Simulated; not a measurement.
# Calculated records

```
Electron–phonon scattering in LuGe2 (Cmcm)
1.0
     1.98046   -7.57614    0.00000
     1.98046    7.57614    0.00000
     0.00000    0.00000    3.84304
Lu Ge
2 4
Direct
  0.89798 0.10202 0.25000
  0.10202 0.89798 0.75000
  0.25205 0.74795 0.25000
  0.74795 0.25205 0.75000
  0.55655 0.44345 0.25000
  0.44345 0.55655 0.75000
# method: DFT PBEsol, scalar-relativistic, plane waves, PAW; PAW set soft_1
# program: unnamed code
# settings of one run: cutoff 420 eV, 6×6×6 k-mesh, Methfessel-Paxton occupations, smearing width 0.2 eV, 8×8×8 scattering mesh, 2×2×2 q-mesh, PAW set soft 1
# cost: 5 runs, 55 min in all on 8 threads of Arm Neoverse V2, shared host (the runs of this entry)
# notes: The program’s warnings: phonon interpolation lacks quadrupole term. The resistivity is not converged: the component that moves most changes by 78 % between the two finest meshes at 300 K. In the run quoted no mode is imaginary at the wavevectors of the 2×2×2 mesh; wavevectors off that mesh are interpolated. Only scattering by harmonic phonons counts; impurities, grain boundaries and thermal expansion are left out.
# run: PBEsol, q 2×2×2, k 6×6×6, scattering 8×8×8
# coupling constant λ: 0.516
# log mean phonon energy ħω_log: 13.9 meV
# states at the Fermi level: 1.08 states/eV/spin/cell
# resistivity at 300 K: 20.5, 28.8, 16.0 μΩ cm (xx, yy, zz)
# Drude plasma energy: 5.67, 4.55, 6.43 eV (xx, yy, zz)
# resistivity times mean free path: 12.5, 19.0, 10.3 × 10⁻¹⁶ Ω m² (xx, yy, zz)
# change between its two finest scattering meshes: λ 1 %, resistivity at 300 K 78 %
# time of that run: 46 min
```

[Logs are printed without paths, hosts, clocks, repeated set-up lines and the standing remarks that a program may print on its own settings, such as how far it seeks lower states.]

[Hosts, paths, dates, database ids (printed as entryN), source tags and the programs' standing remarks are cut or masked in the printed files.]
